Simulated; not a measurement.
# BaLiF3 (Pm-3m): V_F, q = +1

Wanted: the geometry of V_F at charge +1 in BaLiF3 (Pm-3m), and the states that it brings. We take a cell of 80 host atoms with 1 F taken out.

Calculated with an electronic-structure code; plane-wave PAW DFT, PBEsol; relaxation and single points of a defect supercell at fixed charge in a uniform background.

**1. Starting point**

The cell holds 79 atoms: 16 Ba, 16 Li and 47 F. Its edges and angles: a = 11.197 Å, b = 11.197 Å, c = 11.197 Å, α = 60.0°, β = 60.0°, γ = 60.0°. It derives from BaLiF3 (space group Pm-3m). Nearest the centre at fractional (0.500, 0.250, 0.750): Li53 at 1.98 Å, Li14 at 1.98 Å, F49 at 2.80 Å, F40 at 2.80 Å, Ba41 at 2.80 Å, F57 at 2.80 Å, F76 at 2.80 Å, Ba70 at 2.80 Å. The cell carries charge +1.

Structure file:

```xyz
79
Lattice="0.0000 7.9172 7.9172 7.9172 0.0000 7.9172 7.9172 7.9172 0.0000" Properties=species:S:1:pos:R:3 pbc="T T T"
Ba    0.0000    0.0000    0.0000
Ba    3.9586    3.9586    3.9586
Li    1.9793    1.9793    1.9793
Li    5.9379    5.9379    5.9379
F     3.9586    1.9793    1.9793
F     0.0000    1.9793    1.9793
F     1.9793    1.9793    0.0000
F     1.9793    1.9793    3.9586
F     1.9793    0.0000    1.9793
F     1.9793    3.9586    1.9793
Ba    3.9586    3.9586    0.0000
Ba    7.9172    7.9172    3.9586
Li    5.9379    5.9379    1.9793
Li    9.8965    9.8965    5.9379
F     7.9172    5.9379    1.9793
F     3.9586    5.9379    1.9793
F     5.9379    5.9379    0.0000
F     5.9379    5.9379    3.9586
F     5.9379    3.9586    1.9793
F     5.9379    7.9172    1.9793
Ba    3.9586    0.0000    3.9586
Ba    7.9172    3.9586    7.9172
Li    5.9379    1.9793    5.9379
Li    9.8965    5.9379    9.8965
F     7.9172    1.9793    5.9379
F     3.9586    1.9793    5.9379
F     5.9379    1.9793    3.9586
F     5.9379    1.9793    7.9172
F     5.9379    0.0000    5.9379
F     5.9379    3.9586    5.9379
Ba    7.9172    3.9586    3.9586
Ba   11.8758    7.9172    7.9172
Li    9.8965    5.9379    5.9379
Li   13.8551    9.8965    9.8965
F    11.8758    5.9379    5.9379
F     7.9172    5.9379    5.9379
F     9.8965    5.9379    3.9586
F     9.8965    5.9379    7.9172
F     9.8965    3.9586    5.9379
F     9.8965    7.9172    5.9379
Ba    0.0000    3.9586    3.9586
Ba    3.9586    7.9172    7.9172
Li    1.9793    5.9379    5.9379
Li    5.9379    9.8965    9.8965
F     3.9586    5.9379    5.9379
F     0.0000    5.9379    5.9379
F     1.9793    5.9379    3.9586
F     1.9793    5.9379    7.9172
F     1.9793    3.9586    5.9379
F     1.9793    7.9172    5.9379
Ba    3.9586    7.9172    3.9586
Ba    7.9172   11.8758    7.9172
Li    5.9379    9.8965    5.9379
Li    9.8965   13.8551    9.8965
F     3.9586    9.8965    5.9379
F     5.9379    9.8965    3.9586
F     5.9379    9.8965    7.9172
F     5.9379    7.9172    5.9379
F     5.9379   11.8758    5.9379
Ba    3.9586    3.9586    7.9172
Ba    7.9172    7.9172   11.8758
Li    5.9379    5.9379    9.8965
Li    9.8965    9.8965   13.8551
F     7.9172    5.9379    9.8965
F     3.9586    5.9379    9.8965
F     5.9379    5.9379    7.9172
F     5.9379    5.9379   11.8758
F     5.9379    3.9586    9.8965
F     5.9379    7.9172    9.8965
Ba    7.9172    7.9172    7.9172
Ba   11.8758   11.8758   11.8758
Li    9.8965    9.8965    9.8965
Li   13.8551   13.8551   13.8551
F    11.8758    9.8965    9.8965
F     7.9172    9.8965    9.8965
F     9.8965    9.8965    7.9172
F     9.8965    9.8965   11.8758
F     9.8965    7.9172    9.8965
F     9.8965   11.8758    9.8965
```

Screening for the image-charge correction: ε∞ = 2.69, ε0 = 15.66, from a response run on this crystal (DFPT, PBEsol) at that run's own cell.

The cell's shortest repeat is 11.2 Å.

**2. Geometry, PBEsol**

Each atom starts 0.05 Å or so off its site in a random direction: a symmetric start keeps its symmetry, and would miss off-centre moves and Jahn–Teller distortions. Forces are taken at one point at (¼, ¼, ¼). The cell holds 1 electron fewer than the neutral one, with a uniform background that keeps it neutral on the whole.

Input file qp1.relax/input.yaml:

```yaml
crystal:
  lattice:
    - [0.0, 3.95861044, 3.95861044]
    - [3.95861044, 0.0, 3.95861044]
    - [3.95861044, 3.95861044, 0.0]
  atoms:
    - { symbol: Ba, position: [0.0, 0.0, 0.0] }
    - { symbol: Ba, position: [0.5, 0.5, 0.5] }
    - { symbol: Li, position: [0.25, 0.25, 0.25] }
    - { symbol: Li, position: [0.75, 0.75, 0.75] }
    - { symbol: F, position: [0.0, 0.5, 0.5] }
    - { symbol: F, position: [0.5, 0.0, 0.0] }
    - { symbol: F, position: [0.0, 0.0, 0.5] }
    - { symbol: F, position: [0.5, 0.5, 0.0] }
    - { symbol: F, position: [0.0, 0.5, 0.0] }
    - { symbol: F, position: [0.5, 0.0, 0.5] }
  supercell: [2, 2, 2]
  defects: [{ vacancy: 54 }]
total_charge: 1
basis:
  ecutwfc: 420
  xc_grid: 2
hamiltonian:
  xc: pbesol
kpoints:
  mp_grid: { grid: [1, 1, 1], shift: [0.25, 0.25, 0.25] }
scf:
  occupations: { method: fixed }
  max_iter: 80
output:
  forces: true
  charged_corrections: { epsilon: 2.69, static_epsilon: 15.66 }
relax:
  f_tol: 0.02
  max_steps: 80
  random_displacement: { amplitude: 0.05, seed: 3328 }
checkpoint:
  write: "../qp1.relax.run"
  compress: false
  write_wavefunctions: true
  write_every: 100000
```

Launch:

```sh
dft run input.yaml --threads 4 --pin off --max-ram 7536MiB --backend cpu --events-out ev --progress --plain --runs-dir out
```

Numbers of over 12 decimals in the logs are rounded to 6 here.

The program printed:

```text
[... repeated set-up lines and file paths are left out, and long positions are rounded to six places ...]
Engine: dft, x86_64-unknown-linux-gnu
Pseudopotentials: kind: paw
Pseudopotential: Ba, paw, valence charge 10, recommended cutoff 420 eV (normal), Ba.paw
Pseudopotential: Li, paw, valence charge 3, recommended cutoff 420 eV (normal), Li.paw
Pseudopotential: F, paw, valence charge 7, recommended cutoff 420 eV (normal), F.paw
Functional definition: PBEsol
  exchange = pbesol_x
  correlation = pbesol_c
Crystal: 79 atoms, lattice volume = 992.541 Å³
Basis set: ecut = 420 eV, 19579 PW (Γ), exchange–correlation on 150×150×150 points (8 copies of the dense FFT grid, shifted against one another)
Bands: 347, of which v1, the nominal top of the filled ones, is band 268 counted from 1 (267 counted from 0)
Symmetry: 1 space group operations
k-points: 1
Non-local potential: Ba, projectors of the file, l = 0: 3, l = 1: 2, l = 2: 2, l = 3: 2
Non-local potential: Li, projectors of the file, l = 0: 3, l = 1: 2, l = 2: 1
Non-local potential: F, projectors of the file, l = 0: 2, l = 1: 2, l = 2: 1
PAW form: soft (Blöchl's): semilocal exchange-correlation on the pseudo side does not see the compensation charge
PAW frozen core: Ba, regenerated for the run's functional, and the local potential with it (the file was generated under x = pbe(κ = 0.804, μ = 0.219515), c = pbe(β = 0.066725))
PAW frozen core: F, regenerated for the run's functional, and the local potential with it (the file was generated under x = pbe(κ = 0.804, μ = 0.219515), c = pbe(β = 0.066725))
PAW one-centre angular grid: Ba, 194 points (default); XC on 64 Gauss nodes
PAW one-centre angular grid: Li, 110 points (default); XC on 64 Gauss nodes
PAW one-centre angular grid: F, 110 points (default); XC on 64 Gauss nodes
Initial density: superposition of atomic densities (neutral atoms scaled as one to the charged cell's electrons: chi_scale 0, normalization atom), corrected by the library's trained network
Initial wavefunctions: pseudopotential atomic-orbital guess
Functional: x = pbesol(κ = 0.804, μ = 0.123457), c = pbesol(β = 0.046)
SCF iter   1: F=—  HF=-134823.940130 eV  |F-HF|=—  |Δ(HF+E_count)|=         —  Δρ=8.93e-3  dr2=8.23e-1  ethr=1.77e-3  ⟨swp⟩=5.0  Hψ=1106  notcnv=0  defer=77
preconditioner: auto → Resta (q_TF=auto, 2.462 Å⁻¹)  ε∞=3.3  [insulator: Δε(μ)=5.013 eV  Ē_g=17.375 eV  n_scr=258 (ndim 8)  ℏωp=26.5 eV  f_vac=0.000  ε∞_Penn≈3.3]
SCF iter   2: F=—  HF=-134823.735518 eV  |F-HF|=—  |Δ(HF+E_count)|=   2.05e-1  Δρ=2.10e-3  dr2=1.65e-1  ethr=1.53e-4  ⟨swp⟩=4.0  Hψ=513  notcnv=0  defer=76
SCF iter   3: F=—  HF=-134823.706381 eV  |F-HF|=—  |Δ(HF+E_count)|=   2.91e-2  Δρ=1.23e-3  dr2=5.77e-2  ethr=3.07e-5  ⟨swp⟩=5.0  Hψ=364  notcnv=0  defer=77
SCF iter   4: F=—  HF=-134823.703835 eV  |F-HF|=—  |Δ(HF+E_count)|=   2.55e-3  Δρ=3.66e-4  dr2=2.30e-3  ethr=1.08e-5  ⟨swp⟩=6.0  Hψ=549  notcnv=0  defer=77
SCF iter   5: F=—  HF=-134823.707917 eV  |F-HF|=—  |Δ(HF+E_count)|=   4.08e-3  Δρ=2.22e-4  dr2=3.18e-4  ethr=4.29e-7  ⟨swp⟩=4.0  Hψ=619  notcnv=0  defer=77
SCF iter   6: F=—  HF=-134823.708081 eV  |F-HF|=—  |Δ(HF+E_count)|=   1.64e-4  Δρ=1.15e-4  dr2=1.04e-4  ethr=5.94e-8  ⟨swp⟩=3.0  Hψ=511  notcnv=0  defer=77
SCF iter   7: F=-134823.708138 eV  HF=-134823.708129 eV  |F-HF|=9.38e-6  |Δ(HF+E_count)|=   4.81e-5  Δρ=2.88e-5  dr2=9.33e-6  ethr=1.87e-9  ⟨swp⟩=3.0  Hψ=1163  notcnv=0
SCF 1 converged in 7 iterations: F = -134823.708138 eV  dr2 = 9.33e-6
  greatest PAW one-centre occupation: 1.000 electrons in one spin orbital (limit 2), on the Li atom at site 71 (counted from 0), in its partial waves of l = 0
relax step   1: F+E_penalty+E_count = -134823.70813818 eV  Δ(F+E_penalty+E_count) = +0.000e0 eV  max|allowed force component| = 1.250e0 eV/Å  Δτ_max = 0.0000 Å  (7 SCF iters, dr2 threshold 1.00e-5 eV, accepted)
[... the SCF cycles and remarks between the steps are left out from here to the last step ...]
relax step   2: F+E_penalty+E_count = -134824.52845381 eV  Δ(F+E_penalty+E_count) = -8.203e-1 eV  max|allowed force component| = 4.873e-1 eV/Å  Δτ_max = 0.1950 Å  (6 SCF iters, dr2 threshold 9.77e-5 eV, accepted)
relax step   3: F+E_penalty+E_count = -134824.94477076 eV  Δ(F+E_penalty+E_count) = -4.163e-1 eV  max|allowed force component| = 6.686e-2 eV/Å  Δτ_max = 0.1460 Å  (7 SCF iters, dr2 threshold 1.48e-5 eV, accepted)
relax step   4: F+E_penalty+E_count = -134824.95247880 eV  Δ(F+E_penalty+E_count) = -7.708e-3 eV  max|allowed force component| = 6.348e-2 eV/Å  Δτ_max = 0.0285 Å  (7 SCF iters, accepted)
SCF iter   1: F=—  HF=-134824.955305 eV  |F-HF|=—  |Δ(HF+E_count)|=         —  Δρ=8.16e-4  dr2=3.34e-3  ethr=4.97e-6  ⟨swp⟩=6.0  Hψ=723  notcnv=0  defer=77
SCF iter   2: F=—  HF=-134824.954731 eV  |F-HF|=—  |Δ(HF+E_count)|=   5.74e-4  Δρ=4.15e-4  dr2=8.52e-4  ethr=6.23e-7  ⟨swp⟩=2.0  Hψ=359  notcnv=0  defer=77
SCF iter   3: F=—  HF=-134824.954602 eV  |F-HF|=—  |Δ(HF+E_count)|=   1.28e-4  Δρ=8.28e-5  dr2=4.90e-5  ethr=1.59e-7  ⟨swp⟩=2.0  Hψ=466  notcnv=0  defer=74
SCF iter   4: F=—  HF=-134824.955811 eV  |F-HF|=—  |Δ(HF+E_count)|=   1.21e-3  Δρ=3.49e-5  dr2=9.05e-6  ethr=9.14e-9  ⟨swp⟩=2.0  Hψ=542  notcnv=0  defer=72
SCF iter   5: F=—  HF=-134824.955810 eV  |F-HF|=—  |Δ(HF+E_count)|=   6.15e-7  Δρ=7.96e-6  dr2=7.22e-7  ethr=1.69e-9  ⟨swp⟩=2.0  Hψ=509  notcnv=0  defer=72
SCF iter   6: F=-134824.955810 eV  HF=-134824.955810 eV  |F-HF|=1.95e-8  |Δ(HF+E_count)|=   2.18e-7  Δρ=2.53e-6  dr2=5.48e-8  ethr=1.87e-11  ⟨swp⟩=5.0  Hψ=1135  notcnv=0
SCF 5 converged in 6 iterations: F = -134824.955810 eV  dr2 = 5.48e-8
relax step   5: F+E_penalty+E_count = -134824.95581028 eV  Δ(F+E_penalty+E_count) = -3.331e-3 eV  max|allowed force component| = 5.631e-3 eV/Å  Δτ_max = 0.0185 Å  (6 SCF iters, accepted)
NSCF: frozen V_eff on 1 k-points
the band table was solved once a step of the walk had ended and its energy, with any forces and stress, was formed, with the checks that follow a solve (1558 applications of the Hamiltonian). They found nothing against the state; [...]
SCF converged after 6 iterations
Free energy (F): -134824.955810 eV
Harris-Foulkes:  -134824.955810 eV  (|F-HF|=1.95e-8)
Internal energy: -134824.955810 eV  (E = F + TS)
E sigma→0 (E₀):  -134824.955810 eV
Fermi energy:    4.988870 eV
--- Per-component energies (eV) ---
  E_band       = -2289.691597
  E_kinetic    = 12796.709805
  E_local      = -30185.556789  (includes V_loc(G=0)·N_el)
  E_nonlocal   = 3868.320976
  E_hartree    = 11160.012101
  E_xc         = -6582.744563
  E_vxc        = -7219.174300  (∫ρ·V_xc dr)
  E_paw        = -91660.865044  (= ΣΔE_a)
  E_vpaw       = -3870.109534  (= ΣTr[D̂ρ^β])
  E_aug_tail   = 0.096509  (compensation charges beyond the density's cutoff)
  E_ewald      = -34225.346540
  E_core_change = 4.417734  (= ΣΔE_core)
  E_smearing   = -0.000000  (= −TS)
  E_closure    = 0.000000  (closes the sum)
  E_deformation_potential = 18.223399  (in the stress; not in F)
  Σ components = -134824.955810   (vs F -134824.955810, Δ=0.00e0)
--- Forces (eV/Å), atoms counted from 1 ---
  atom   1  Ba     0.00032828     0.00506812    -0.00465030
  atom   2  Ba     0.00237861    -0.00246174     0.00082239
  [... 11 atoms left out ...]
  atom  14  Li    -0.00335236    -0.00098916     0.00012274
  [... 25 atoms left out ...]
  atom  40  F      0.00193711    -0.00080082    -0.00113194
  atom  41  Ba    -0.00027863     0.00033286     0.00037073
  [... 7 atoms left out ...]
  atom  49  F      0.00133267     0.00241224    -0.00029008
  [... 2 atoms left out ...]
  atom  52  Ba     0.00013094     0.00099206    -0.00056745
  atom  53  Li     0.00389189    -0.00037271    -0.00067599
  [... 3 atoms left out ...]
  atom  57  F     -0.00170550     0.00038697     0.00078122
  [... 1 atom left out ...]
  atom  59  F     -0.00096940     0.00214408     0.00088408
  [... 10 atoms left out ...]
  atom  70  Ba    -0.00002777    -0.00145108     0.00037693
  [... 5 atoms left out ...]
  atom  76  F      0.00024660     0.00149838     0.00053510
  [... 3 atoms left out ...]
  max |Σ_I F_I| component: 2.97e-5 eV/Å
--- Charged-cell corrections in eV (Makov–Payne, q = +1.000 e, ε = 15.660) ---
  F (periodic)     = -134824.955810  (uncorrected; the corrections below are reported, never added to it)
  E_corr1          = +0.133123  (monopole, q²α_M/2εL)
  F Makov-Payne    = -134824.822687  (F + E_corr1; no measured alignment; for a localised charge, not one spread in a band: unchecked)
  no potential alignment in this run, which stands beside a crystal: run the host's input off dft write-host-input, and read the two finished runs by dft place-levels (neither reads a slab, a wire or a sheet, whose cell leaves a vacuum)
--- Band table (eV) ---
  k-point 0: bands = ["-35.2337", "-35.2336", "-35.0422", "-35.0416", [... 339 left out ...] "15.8074", "16.0805", "16.3706", "16.3747"]
--- Relaxed structure (5 steps of the walk, 5 accepted, 0 SCFs on fresh bases) ---
  F+E_penalty+E_count = -134824.95581028 eV   max|allowed force component| = 5.631e-3 eV/Å
  atoms:
    - { symbol: Ba, position: [-2.715097858282207e-5, -0.003429, 0.002926] }
    - { symbol: Ba, position: [0.249260, 0.249147, 0.251911] }
    [... 11 atoms left out ...]
    - { symbol: Li, position: [0.365650, 0.383802, 0.884262] }
    [... 25 atoms left out ...]
    - { symbol: F, position: [0.263199, 0.486209, 0.744748] }
    - { symbol: Ba, position: [0.499941, -0.010943, 0.010476] }
    [... 7 atoms left out ...]
    - { symbol: F, position: [0.505182, 0.244183, -0.013384] }
    [... 2 atoms left out ...]
    - { symbol: Ba, position: [0.760334, 0.249647, 0.750090] }
    - { symbol: Li, position: [0.634294, 0.115270, 0.615738] }
    [... 3 atoms left out ...]
    - { symbol: F, position: [0.736699, 0.254774, 0.513443] }
    [... 1 atom left out ...]
    - { symbol: F, position: [0.736627, 0.012955, 0.755259] }
    [... 10 atoms left out ...]
    - { symbol: Ba, position: [0.499968, 0.510005, 0.489543] }
    [... 5 atoms left out ...]
    - { symbol: F, position: [0.505120, 0.486293, 0.744635] }
    [... 3 atoms left out ...]
```

It took 63 s on 4 threads of Intel Xeon Platinum 8124M at 3.00GHz (Skylake/Cascade Lake), shared host; peak memory 2.2 GiB.

Step by step:

| step | energy less that of the first step (eV) | largest force component (eV/Å) |
| --- | --- | --- |
| 1 | 0.0000 | 1.2503 |
| 2 | -0.8203 | 0.4873 |
| 3 | -1.2366 | 0.0669 |
| 4 | -1.2443 | 0.0635 |
| 5 | -1.2477 | 0.0056 |

The atoms that moved most (Å, from the sites as typed, ahead of the random displacement, the mean shift of all atoms taken out):

| atom | dx | dy | dz | length |
| --- | --- | --- | --- | --- |
| F58 | 0.149 | 0.065 | 0.001 | 0.162 |
| F49 | -0.148 | -0.065 | -0.001 | 0.162 |
| F8 | -0.148 | -0.002 | 0.064 | 0.161 |
| F59 | 0.148 | -0.064 | 0.001 | 0.161 |
| F57 | 0.148 | 0.001 | -0.063 | 0.161 |
| F76 | -0.147 | -0.002 | -0.064 | 0.161 |
| F56 | 0.147 | 0.001 | 0.064 | 0.160 |
| F40 | -0.147 | 0.063 | -0.001 | 0.160 |

The largest force component ends at 0.0056 eV/Å, within the tolerance of 0.02 eV/Å. The energy fell by 1.25 eV, counted from the randomly displaced start.

The atoms nearest to the centre after the run:

| atom | distance (Å) |
| --- | --- |
| Li14 | 2.122 |
| Li53 | 2.130 |
| F76 | 2.645 |
| F49 | 2.646 |
| F40 | 2.649 |
| F57 | 2.650 |
| F8 | 2.650 |
| F58 | 2.652 |
| F59 | 2.652 |
| F56 | 2.656 |

[end of part 1 of 2]

[Logs are printed without paths, hosts, clocks, repeated set-up lines and the standing remarks that a program may print on its own settings, such as how far it seeks lower states.]

[Hosts, paths, dates, database ids (printed as entryN), source tags and the programs' standing remarks are cut or masked in the printed files.]

[A defect's name tells the site on which it was built; relaxed atoms can leave that site.]

[For some hosts the program warned that the k-mesh of the response run may be too coarse for force constants and the static dielectric constant; such warnings are not shown here.]
